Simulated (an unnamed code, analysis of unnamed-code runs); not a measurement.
## A hop of Zn in CaC2 (C2/c), charge +2

Aim: the barrier of one jump in CaC2 (C2/c) at charge +2: Zn_i hop between interstitial places. The model is a cell of 48 host atoms with 1 Zn put in; Zn is the atom that moves.

Calculated with the unnamed code; plane-wave PAW DFT, LDA; nudged elastic band between two relaxed defect structures at fixed charge in a uniform background.

### 1. The structure

The cell holds 49 atoms: 16 Ca, 32 C and 1 Zn. Cell: a = 11.580 Å, b = 9.185 Å, c = 11.580 Å, α = 104.6°, β = 139.5°, γ = 92.9°. It derives from CaC2 (space group C2/c). Nearest the centre at fractional (0.379, 0.385, 0.259): Zn49 at 1.34 Å, C17 at 1.62 Å, C45 at 1.63 Å, Ca6 at 2.01 Å, Ca9 at 2.17 Å, C21 at 2.47 Å, C41 at 2.51 Å, C44 at 3.07 Å. The cell carries charge +2.

The cell's shortest repeat is 8.0 Å.

### 2. Relaxation of the start point, charge +2

The ends come first: from an unrelaxed start the top is counted from too high an energy, and the barrier comes out too low. Small random displacements break the symmetry of the ideal sites, so that the defect can distort if it gains by it. The charge of +2 is set by the electron count, and a uniform background keeps the cell neutral.

Contents of qp2.start/input.yaml:

```yaml
crystal:
  lattice:
    - [-8.4599958, 4.00844916, 6.81621933]
    - [4.38292074, -4.00844916, 7.00597179]
    - [8.4599958, 4.00844916, -6.81621933]
  atoms:
    - { symbol: Ca, position: [0.04140006, 0.125, 0.41640006] }
    - { symbol: Ca, position: [0.04140006, 0.625, 0.91640006] }
    - { symbol: Ca, position: [0.29140006, 0.375, 0.91640006] }
    - { symbol: Ca, position: [0.29140006, 0.875, 0.41640006] }
    - { symbol: Ca, position: [0.54140006, 0.125, 0.91640006] }
    - { symbol: Ca, position: [0.54140006, 0.625, 0.41640006] }
    - { symbol: Ca, position: [0.79140006, 0.375, 0.41640006] }
    - { symbol: Ca, position: [0.79140006, 0.875, 0.91640006] }
    - { symbol: Ca, position: [0.20859994, 0.125, 0.08359994] }
    - { symbol: Ca, position: [0.20859994, 0.625, 0.58359994] }
    - { symbol: Ca, position: [0.45859994, 0.375, 0.58359994] }
    - { symbol: Ca, position: [0.45859994, 0.875, 0.08359994] }
    - { symbol: Ca, position: [0.70859994, 0.125, 0.58359994] }
    - { symbol: Ca, position: [0.70859994, 0.625, 0.08359994] }
    - { symbol: Ca, position: [0.95859994, 0.375, 0.08359994] }
    - { symbol: Ca, position: [0.95859994, 0.875, 0.58359994] }
    - { symbol: C, position: [0.21092429, 0.42379849, 0.07352493] }
    - { symbol: C, position: [0.21092429, 0.92379849, 0.57352493] }
    - { symbol: C, position: [0.46092429, 0.17379849, 0.07352493] }
    - { symbol: C, position: [0.46092429, 0.67379849, 0.57352493] }
    - { symbol: C, position: [0.71092429, 0.42379849, 0.57352493] }
    - { symbol: C, position: [0.71092429, 0.92379849, 0.07352493] }
    - { symbol: C, position: [0.96092429, 0.17379849, 0.57352493] }
    - { symbol: C, position: [0.96092429, 0.67379849, 0.07352493] }
    - { symbol: C, position: [0.14972644, 0.07620151, 0.28712579] }
    - { symbol: C, position: [0.14972644, 0.57620151, 0.78712579] }
    - { symbol: C, position: [0.39972644, 0.32620151, 0.78712579] }
    - { symbol: C, position: [0.39972644, 0.82620151, 0.28712579] }
    - { symbol: C, position: [0.64972644, 0.07620151, 0.78712579] }
    - { symbol: C, position: [0.64972644, 0.57620151, 0.28712579] }
    - { symbol: C, position: [0.89972644, 0.32620151, 0.28712579] }
    - { symbol: C, position: [0.89972644, 0.82620151, 0.78712579] }
    - { symbol: C, position: [0.10027356, 0.17379849, 0.21287421] }
    - { symbol: C, position: [0.10027356, 0.67379849, 0.71287421] }
    - { symbol: C, position: [0.35027356, 0.42379849, 0.71287421] }
    - { symbol: C, position: [0.35027356, 0.92379849, 0.21287421] }
    - { symbol: C, position: [0.60027356, 0.17379849, 0.71287421] }
    - { symbol: C, position: [0.60027356, 0.67379849, 0.21287421] }
    - { symbol: C, position: [0.85027356, 0.42379849, 0.21287421] }
    - { symbol: C, position: [0.85027356, 0.92379849, 0.71287421] }
    - { symbol: C, position: [0.03907571, 0.32620151, 0.92647507] }
    - { symbol: C, position: [0.03907571, 0.82620151, 0.42647507] }
    - { symbol: C, position: [0.28907571, 0.07620151, 0.92647507] }
    - { symbol: C, position: [0.28907571, 0.57620151, 0.42647507] }
    - { symbol: C, position: [0.53907571, 0.32620151, 0.42647507] }
    - { symbol: C, position: [0.53907571, 0.82620151, 0.92647507] }
    - { symbol: C, position: [0.78907571, 0.07620151, 0.42647507] }
    - { symbol: C, position: [0.78907571, 0.57620151, 0.92647507] }
    - { symbol: Zn, position: [0.287494, 0.371825, 0.288225] }
total_charge: 2
basis:
  ecutwfc: 420
  xc_grid: 2
hamiltonian:
  xc: lda
kpoints:
  mp_grid: { grid: [1, 1, 1], shift: [0.25, 0.25, 0.25] }
scf:
  occupations: { method: fixed }
  max_iter: 80
output:
  forces: true
relax:
  f_tol: 0.02
  max_steps: 70
  random_displacement: { amplitude: 0.03, seed: 424 }
```

The run is started by

```console
$ dft run input.yaml --threads 4 --pin off --max-ram 7536MiB --backend cpu --events-out ev --progress --plain --runs-dir out
```

Numbers of over 12 decimals in the logs are rounded to 6 here.

Log:

```text
[... repeated set-up lines and file paths are left out, and long positions are rounded to six places ...]
The last accepted step is kept in <dir> (removed where the run ends without a failure and the disk answers)
Engine: dft, x86_64-unknown-linux-gnu
Pseudopotentials: kind: paw
Pseudopotential: Ca, paw, valence charge 10, recommended cutoff 420 eV (normal), Ca.paw
Pseudopotential: C, paw, valence charge 4, recommended cutoff 420 eV (normal), C.paw
Pseudopotential: Zn, paw, valence charge 12, recommended cutoff 420 eV (normal), Zn.paw
Functional definition: SPW92
  exchange = slater_x
  correlation = pw_c
Crystal: 49 atoms, lattice volume = 714.670 Å³
Basis set: ecut = 420 eV, 13973 PW (Γ), exchange–correlation on 160×128×160 points (8 copies of the dense FFT grid, shifted against one another)
Bands: 198, of which v1, the nominal top of the filled ones, is band 149 counted from 1 (148 counted from 0)
Symmetry: 1 space group operations
k-points: 1
Non-local potential: Ca, projectors of the file, l = 0: 3, l = 1: 2, l = 2: 2
Non-local potential: C, projectors of the file, l = 0: 2, l = 1: 2, l = 2: 1
Non-local potential: Zn, projectors of the file, l = 0: 2, l = 1: 2, l = 2: 3, l = 3: 1
PAW form: soft (Blöchl's): semilocal exchange-correlation on the pseudo side does not see the compensation charge
PAW frozen core: Ca, regenerated for the run's functional, and the local potential with it (the file was generated under x = pbe(κ = 0.804, μ = 0.219515), c = pbe(β = 0.066725))
PAW frozen core: C, regenerated for the run's functional, and the local potential with it (the file was generated under x = pbe(κ = 0.804, μ = 0.219515), c = pbe(β = 0.066725))
PAW frozen core: Zn, regenerated for the run's functional, and the local potential with it (the file was generated under x = pbe(κ = 0.804, μ = 0.219515), c = pbe(β = 0.066725))
PAW one-centre angular grid: Ca, 110 points (default); XC on 64 Gauss nodes
PAW one-centre angular grid: C, 110 points (default); XC on 64 Gauss nodes
PAW one-centre angular grid: Zn, 590 points (default); XC on 64 Gauss nodes
Initial density: superposition of atomic densities (neutral atoms scaled as one to the charged cell's electrons: chi_scale 0, normalization atom), corrected by the library's trained network
Initial wavefunctions: pseudopotential atomic-orbital guess
Functional: x = slater, c = lda
SCF iter   1: F=—  HF=-39391.120443 eV  |F-HF|=—  |Δ(HF+E_count)|=         —  Δρ=1.27e-2  dr2=1.49e0  ethr=1.77e-3  ⟨swp⟩=5.0  Hψ=591  notcnv=0  defer=46
preconditioner: auto → Resta (q_TF=auto, 2.358 Å⁻¹)  ε∞=3.3  [insulator: Δε(μ)=1.911 eV  Ē_g=15.004 eV  n_scr=160 (ndim 8)  ℏωp=22.7 eV  f_vac=0.000  ε∞_Penn≈3.3]
SCF iter   2: F=—  HF=-39390.644127 eV  |F-HF|=—  |Δ(HF+E_count)|=   4.76e-1  Δρ=4.75e-3  dr2=2.37e-1  ethr=5.01e-4  ⟨swp⟩=3.0  Hψ=281  notcnv=0  defer=47
SCF iter   3: F=—  HF=-39390.562867 eV  |F-HF|=—  |Δ(HF+E_count)|=   8.13e-2  Δρ=3.30e-3  dr2=7.34e-2  ethr=7.97e-5  ⟨swp⟩=3.0  Hψ=244  notcnv=0  defer=40
automatic band count: iteration 3 solves 191 bands in place of 198: the levels show a gap, and the empty bands left out lie too high to hold charge; the band table lists the bands solved (type scf.n_extra_bands for more)
SCF iter   4: F=—  HF=-39390.535623 eV  |F-HF|=—  |Δ(HF+E_count)|=   2.72e-2  Δρ=1.17e-3  dr2=9.69e-3  ethr=2.46e-5  ⟨swp⟩=3.0  Hψ=285  notcnv=0  defer=40
SCF iter   5: F=—  HF=-39390.532495 eV  |F-HF|=—  |Δ(HF+E_count)|=   3.13e-3  Δρ=3.55e-4  dr2=1.15e-3  ethr=3.25e-6  ⟨swp⟩=2.0  Hψ=241  notcnv=0  defer=40
SCF iter   6: F=—  HF=-39390.532272 eV  |F-HF|=—  |Δ(HF+E_count)|=   2.23e-4  Δρ=1.77e-4  dr2=2.41e-4  ethr=3.86e-7  ⟨swp⟩=2.0  Hψ=229  notcnv=0  defer=40
SCF iter   7: F=—  HF=-39390.532231 eV  |F-HF|=—  |Δ(HF+E_count)|=   4.08e-5  Δρ=4.13e-5  dr2=1.25e-5  ethr=8.08e-8  ⟨swp⟩=2.0  Hψ=219  notcnv=0  defer=40
SCF iter   8: F=-39390.532232 eV  HF=-39390.532235 eV  |F-HF|=3.24e-6  |Δ(HF+E_count)|=   3.45e-6  Δρ=2.31e-5  dr2=5.02e-6  ethr=3.36e-9  ⟨swp⟩=4.0  Hψ=562  notcnv=0
SCF 1 converged in 8 iterations: F = -39390.532232 eV  dr2 = 5.02e-6
  greatest PAW one-centre occupation: 0.996 electrons in one spin orbital (limit 2), on the Ca atom at site 14 (counted from 0), in its partial waves of l = 0
relax step   1: F+E_penalty+E_count = -39390.53223158 eV  Δ(F+E_penalty+E_count) = +0.000e0 eV  max|allowed force component| = 4.191e0 eV/Å  Δτ_max = 0.0000 Å  (8 SCF iters, dr2 threshold 1.00e-5 eV, accepted)
[... the SCF cycles and remarks between the steps are left out from here to the last step ...]
relax step   2: F+E_penalty+E_count = -39393.21273134 eV  Δ(F+E_penalty+E_count) = -2.680e0 eV  max|allowed force component| = 1.142e0 eV/Å  Δτ_max = 0.1942 Å  (7 SCF iters, dr2 threshold 1.00e-4 eV, accepted)
relax step   3: F+E_penalty+E_count = -39393.84043385 eV  Δ(F+E_penalty+E_count) = -6.277e-1 eV  max|allowed force component| = 3.419e-1 eV/Å  Δτ_max = 0.2000 Å  (7 SCF iters, dr2 threshold 8.15e-5 eV, accepted)
relax step   4: F+E_penalty+E_count = -39393.89495026 eV  Δ(F+E_penalty+E_count) = -5.452e-2 eV  max|allowed force component| = 3.468e-1 eV/Å  Δτ_max = 0.1738 Å  (7 SCF iters, dr2 threshold 8.68e-6 eV, accepted)
relax step   5: F+E_penalty+E_count = -39393.91318564 eV  Δ(F+E_penalty+E_count) = -1.824e-2 eV  max|allowed force component| = 6.619e-1 eV/Å  Δτ_max = 0.2000 Å  (7 SCF iters, dr2 threshold 1.08e-5 eV, accepted)
relax step   6: F+E_penalty+E_count = -39393.96291430 eV  Δ(F+E_penalty+E_count) = -4.973e-2 eV  max|allowed force component| = 9.259e-2 eV/Å  Δτ_max = 0.0926 Å  (6 SCF iters, dr2 threshold 1.00e-4 eV, accepted)
relax step   7: F+E_penalty+E_count = -39393.96293508 eV  Δ(F+E_penalty+E_count) = -2.079e-5 eV  max|allowed force component| = 7.102e-2 eV/Å  Δτ_max = 0.0716 Å  (8 SCF iters, dr2 threshold 5.36e-7 eV, accepted)
relax step   8: F+E_penalty+E_count = -39393.96820342 eV  Δ(F+E_penalty+E_count) = -5.268e-3 eV  max|allowed force component| = 3.050e-2 eV/Å  Δτ_max = 0.0435 Å  (8 SCF iters, accepted)
SCF iter   1: F=—  HF=-39393.971468 eV  |F-HF|=—  |Δ(HF+E_count)|=         —  Δρ=1.13e-3  dr2=5.06e-3  ethr=1.48e-5  ⟨swp⟩=4.0  Hψ=297  notcnv=0  defer=40
automatic band count: iteration 1 solves 191 bands in place of 198: the levels show a gap, and the empty bands left out lie too high to hold charge; the band table lists the bands solved (type scf.n_extra_bands for more)
SCF iter   2: F=—  HF=-39393.970223 eV  |F-HF|=—  |Δ(HF+E_count)|=   1.25e-3  Δρ=5.20e-4  dr2=9.46e-4  ethr=1.70e-6  ⟨swp⟩=2.0  Hψ=277  notcnv=0  defer=40
SCF iter   3: F=—  HF=-39393.970052 eV  |F-HF|=—  |Δ(HF+E_count)|=   1.71e-4  Δρ=1.88e-4  dr2=2.46e-4  ethr=3.17e-7  ⟨swp⟩=2.0  Hψ=240  notcnv=0  defer=40
SCF iter   4: F=—  HF=-39393.970002 eV  |F-HF|=—  |Δ(HF+E_count)|=   5.00e-5  Δρ=4.16e-5  dr2=7.27e-6  ethr=8.27e-8  ⟨swp⟩=2.0  Hψ=239  notcnv=0  defer=36
SCF iter   5: F=—  HF=-39393.969088 eV  |F-HF|=—  |Δ(HF+E_count)|=   9.14e-4  Δρ=2.08e-5  dr2=2.83e-6  ethr=2.44e-9  ⟨swp⟩=2.0  Hψ=240  notcnv=0  defer=36
SCF iter   6: F=—  HF=-39393.969087 eV  |F-HF|=—  |Δ(HF+E_count)|=   7.91e-7  Δρ=6.03e-6  dr2=1.96e-7  ethr=9.51e-10  ⟨swp⟩=2.0  Hψ=234  notcnv=0  defer=36
SCF iter   7: F=-39393.969087 eV  HF=-39393.969087 eV  |F-HF|=2.37e-8  |Δ(HF+E_count)|=   2.08e-8  Δρ=2.53e-6  dr2=4.16e-8  ethr=3.36e-11  ⟨swp⟩=4.0  Hψ=561  notcnv=0
SCF 9 converged in 7 iterations: F = -39393.969087 eV  dr2 = 4.16e-8
relax step   9: F+E_penalty+E_count = -39393.96908728 eV  Δ(F+E_penalty+E_count) = -8.839e-4 eV  max|allowed force component| = 8.488e-3 eV/Å  Δτ_max = 0.0132 Å  (7 SCF iters, accepted)
SCF converged after 7 iterations
Free energy (F): -39393.969087 eV
Harris-Foulkes:  -39393.969087 eV  (|F-HF|=2.37e-8)
Internal energy: -39393.969087 eV  (E = F + TS)
E sigma→0 (E₀):  -39393.969087 eV
Fermi energy:    5.140097 eV
--- Per-component energies (eV) ---
  E_band       = -2201.508726
  E_kinetic    = 7355.861923
  E_local      = -17067.582509  (includes V_loc(G=0)·N_el)
  E_nonlocal   = 2615.980789
  E_hartree    = 5596.307289
  E_xc         = -3795.293221
  E_vxc        = -4631.193394  (∫ρ·V_xc dr)
  E_paw        = -17734.109617  (= ΣΔE_a)
  E_vpaw       = -1667.185838  (= ΣTr[D̂ρ^β])
  E_aug_tail   = -0.000212  (compensation charges beyond the density's cutoff)
  E_ewald      = -16373.231963
  E_core_change = 8.098434  (= ΣΔE_core)
  E_smearing   = -0.000000  (= −TS)
  E_closure    = 0.000000  (closes the sum)
  E_deformation_potential = 31.016818  (in the stress; not in F)
  Σ components = -39393.969087   (vs F -39393.969087, Δ=0.00e0)
--- Forces (eV/Å), atoms counted from 1 ---
  atom   1  Ca     0.00189923    -0.00226755    -0.00104454
  atom   2  Ca    -0.00184898    -0.00073720     0.00253242
  atom   3  Ca     0.00168837    -0.00027901    -0.00109311
  [... 2 atoms left out ...]
  atom   6  Ca     0.00256191    -0.00003219    -0.00297272
  [... 2 atoms left out ...]
  atom   9  Ca    -0.00386384     0.00005834    -0.00225951
  [... 1 atom left out ...]
  atom  11  Ca    -0.00139586     0.00025490     0.00246827
  [... 5 atoms left out ...]
  atom  17  C      0.00156649     0.00491046    -0.00109887
  [... 3 atoms left out ...]
  atom  21  C     -0.00129725    -0.00103438    -0.00014055
  [... 19 atoms left out ...]
  atom  41  C      0.00123335    -0.00108397    -0.00251017
  [... 2 atoms left out ...]
  atom  44  C     -0.00828421    -0.00135572    -0.00127456
  atom  45  C      0.00010323     0.00467320    -0.00321359
  [... 3 atoms left out ...]
  atom  49  Zn     0.00848864    -0.00839391     0.00142001
  max |Σ_I F_I| component: 6.76e-5 eV/Å
--- Relaxed structure (9 steps of the walk, 9 accepted, 0 SCFs on fresh bases) ---
  F+E_penalty+E_count = -39393.96908728 eV   max|allowed force component| = 8.488e-3 eV/Å
  atoms:
    - { symbol: Ca, position: [0.039316, 0.122937, 0.419909] }
    - { symbol: Ca, position: [0.036279, 0.622651, 0.909955] }
    - { symbol: Ca, position: [0.296512, 0.378087, 0.914948] }
    [... 2 atoms left out ...]
    - { symbol: Ca, position: [0.552712, 0.640842, 0.414451] }
    [... 2 atoms left out ...]
    - { symbol: Ca, position: [0.196980, 0.087553, 0.044563] }
    [... 1 atom left out ...]
    - { symbol: Ca, position: [0.470465, 0.373689, 0.616939] }
    [... 5 atoms left out ...]
    - { symbol: C, position: [0.209728, 0.428776, 0.065943] }
    [... 3 atoms left out ...]
    - { symbol: C, position: [0.695784, 0.410086, 0.556994] }
    [... 19 atoms left out ...]
    - { symbol: C, position: [0.044997, 0.322836, 0.940982] }
    [... 2 atoms left out ...]
    - { symbol: C, position: [0.302173, 0.565164, 0.420432] }
    - { symbol: C, position: [0.517816, 0.356249, 0.424590] }
    [... 3 atoms left out ...]
    - { symbol: Zn, position: [0.265907, 0.371307, 0.261120] }
```

Elapsed: 26 s, on 4 threads of Intel Xeon 6975P-C (Granite Rapids), shared host; peak memory 1.1 GiB.

The steps of the relaxation:

```tsv
step	energy less that of the first step (eV)	largest force component (eV/Å)
1	0.0000	4.1909
2	-2.6805	1.1418
3	-3.3082	0.3419
4	-3.3627	0.3468
5	-3.3810	0.6619
6	-3.4307	0.0926
7	-3.4307	0.0710
8	-3.4360	0.0305
9	-3.4369	0.0085
```

The atoms that moved most (Å, from the sites as typed, ahead of the random displacement):

```tsv
atom	dx	dy	dz	length
Ca9	-0.397	-0.054	-0.076	0.407
C45	0.295	-0.214	0.078	0.373
Ca15	0.154	-0.215	-0.161	0.310
Ca11	0.175	0.186	-0.156	0.299
C33	-0.151	0.098	0.215	0.280
C44	-0.211	0.072	0.053	0.229
Ca6	-0.043	-0.027	0.201	0.207
Zn49	-0.050	-0.194	0.034	0.203
```

Neighbours of Zn49 at the end:

```tsv
atom	distance (Å)
C44	1.961
C33	1.969
C45	1.972
C17	2.052
C41	2.262
Ca9	2.679
Ca15	2.715
Ca11	2.774
```

This step gave:

* free energy: -39393.9691 eV
* largest move from the ideal geometry of this structure, a common shift of the far atoms taken out: 0.4111 Å

The relaxation gained 3.437 eV and ended with a largest force component of 0.0085 eV/Å.

### 3. Relaxation of the end point, charge +2

The end point is relaxed in the same cell and settings, so that the two energies compare.

Contents of qp2.end/input.yaml:

```yaml
crystal:
  lattice:
    - [-8.4599958, 4.00844916, 6.81621933]
    - [4.38292074, -4.00844916, 7.00597179]
    - [8.4599958, 4.00844916, -6.81621933]
  atoms:
    - { symbol: Ca, position: [0.04140006, 0.125, 0.41640006] }
    - { symbol: Ca, position: [0.04140006, 0.625, 0.91640006] }
    - { symbol: Ca, position: [0.29140006, 0.375, 0.91640006] }
[... 2 atom lines left out ...]
    - { symbol: Ca, position: [0.54140006, 0.625, 0.41640006] }
[... 2 atom lines left out ...]
    - { symbol: Ca, position: [0.20859994, 0.125, 0.08359994] }
[... 1 atom line left out ...]
    - { symbol: Ca, position: [0.45859994, 0.375, 0.58359994] }
[... 5 atom lines left out ...]
    - { symbol: C, position: [0.21092429, 0.42379849, 0.07352493] }
[... 1 atom line left out ...]
    - { symbol: C, position: [0.46092429, 0.17379849, 0.07352493] }
[... 1 atom line left out ...]
    - { symbol: C, position: [0.71092429, 0.42379849, 0.57352493] }
[... 8 atom lines left out ...]
    - { symbol: C, position: [0.64972644, 0.57620151, 0.28712579] }
[... 10 atom lines left out ...]
    - { symbol: C, position: [0.03907571, 0.32620151, 0.92647507] }
[... 2 atom lines left out ...]
    - { symbol: C, position: [0.28907571, 0.57620151, 0.42647507] }
    - { symbol: C, position: [0.53907571, 0.32620151, 0.42647507] }
[... 3 atom lines left out ...]
    - { symbol: Zn, position: [0.4703, 0.3987, 0.2306] }
total_charge: 2
basis:
  ecutwfc: 420
  xc_grid: 2
hamiltonian:
  xc: lda
kpoints:
  mp_grid: { grid: [1, 1, 1], shift: [0.25, 0.25, 0.25] }
scf:
  occupations: { method: fixed }
  max_iter: 80
output:
  forces: true
relax:
  f_tol: 0.02
  max_steps: 70
  random_displacement: { amplitude: 0.03, seed: 424 }
```

Log:

```text
[...]
Crystal: 49 atoms, lattice volume = 714.670 Å³
Basis set: ecut = 420 eV, 13973 PW (Γ), exchange–correlation on 160×128×160 points (8 copies of the dense FFT grid, shifted against one another)
Bands: 198, of which v1, the nominal top of the filled ones, is band 149 counted from 1 (148 counted from 0)
Symmetry: 1 space group operations
k-points: 1
[...]
SCF iter   1: F=—  HF=-39390.398883 eV  |F-HF|=—  |Δ(HF+E_count)|=         —  Δρ=1.28e-2  dr2=1.56e0  ethr=1.77e-3  ⟨swp⟩=5.0  Hψ=593  notcnv=0  defer=46
[...]
SCF iter   8: F=-39389.782614 eV  HF=-39389.782617 eV  |F-HF|=3.57e-6  |Δ(HF+E_count)|=   3.37e-6  Δρ=2.46e-5  dr2=5.66e-6  ethr=3.36e-9  ⟨swp⟩=4.0  Hψ=562  notcnv=0
SCF 1 converged in 8 iterations: F = -39389.782614 eV  dr2 = 5.66e-6
[...]
max |Σ_I F_I| component: 1.61e-4 eV/Å
--- Relaxed structure (7 steps of the walk, 7 accepted, 0 SCFs on fresh bases) ---
  F+E_penalty+E_count = -39393.96901433 eV   max|allowed force component| = 1.065e-2 eV/Å
  atoms:
    - { symbol: Ca, position: [0.039201, 0.120976, 0.408535] }
    - { symbol: Ca, position: [0.037729, 0.624935, 0.915754] }
    - { symbol: Ca, position: [0.279834, 0.376812, 0.883610] }
    [... 2 atoms left out ...]
    - { symbol: Ca, position: [0.553204, 0.662833, 0.455865] }
    [... 2 atoms left out ...]
    - { symbol: Ca, position: [0.197501, 0.109657, 0.086014] }
    [... 1 atom left out ...]
    - { symbol: Ca, position: [0.453713, 0.372491, 0.585573] }
    [... 5 atoms left out ...]
    - { symbol: C, position: [0.232566, 0.394184, 0.075882] }
    [... 3 atoms left out ...]
    - { symbol: C, position: [0.705275, 0.427525, 0.559381] }
    [... 19 atoms left out ...]
    - { symbol: C, position: [0.054611, 0.340455, 0.943667] }
    [... 2 atoms left out ...]
    - { symbol: C, position: [0.288640, 0.573748, 0.424653] }
    - { symbol: C, position: [0.540459, 0.321833, 0.434574] }
    [... 3 atoms left out ...]
    - { symbol: Zn, position: [0.484652, 0.379086, 0.239515] }
[key lines of the parts left out:]
SCF converged after 7 iterations
Free energy (F): -39393.969014 eV
Fermi energy:    5.140314 eV
```

The job ended after 20 s (4 threads; peak memory 1.1 GiB; 69 s of CPU time).

Step by step:

```tsv
step	energy less that of the first step (eV)	largest force component (eV/Å)
1	0.0000	6.3689
2	-3.1208	2.3338
3	-4.0064	0.5546
4	-4.1246	0.3486
5	-4.1728	0.1337
6	-4.1847	0.0348
7	-4.1864	0.0106
```

The atoms that moved most (Å, from the sites as typed, ahead of the random displacement):

```tsv
atom	dx	dy	dz	length
Ca6	0.399	0.053	0.076	0.410
C17	-0.294	0.214	-0.076	0.371
Ca7	-0.151	0.216	0.163	0.309
Ca3	-0.172	-0.186	0.157	0.298
C30	0.154	-0.098	-0.214	0.281
Zn49	-0.133	0.171	-0.101	0.239
C19	0.211	-0.067	-0.050	0.227
Ca9	0.047	0.026	-0.200	0.207
```

Neighbours of Zn49 at the end:

```tsv
atom	distance (Å)
C19	1.961
C30	1.969
C17	1.973
C45	2.051
C21	2.261
Ca6	2.680
Ca7	2.713
Ca3	2.775
```

Read from the output:

- free energy: -39393.9690 eV
- largest move from the ideal geometry of this structure, a common shift of the far atoms taken out: 0.4126 Å

The relaxation gained 4.186 eV and ended with a largest force component of 0.011 eV/Å. The end lies within 1 meV of the start.

(Part 1 of 3 ends here.)

[Logs are printed without paths, hosts, clocks, repeated set-up lines and the standing remarks that a program may print on its own settings, such as how far it seeks lower states.]

[Hosts, paths, dates, database ids (printed as entryN), source tags and the programs' standing remarks are cut or masked in the printed files.]
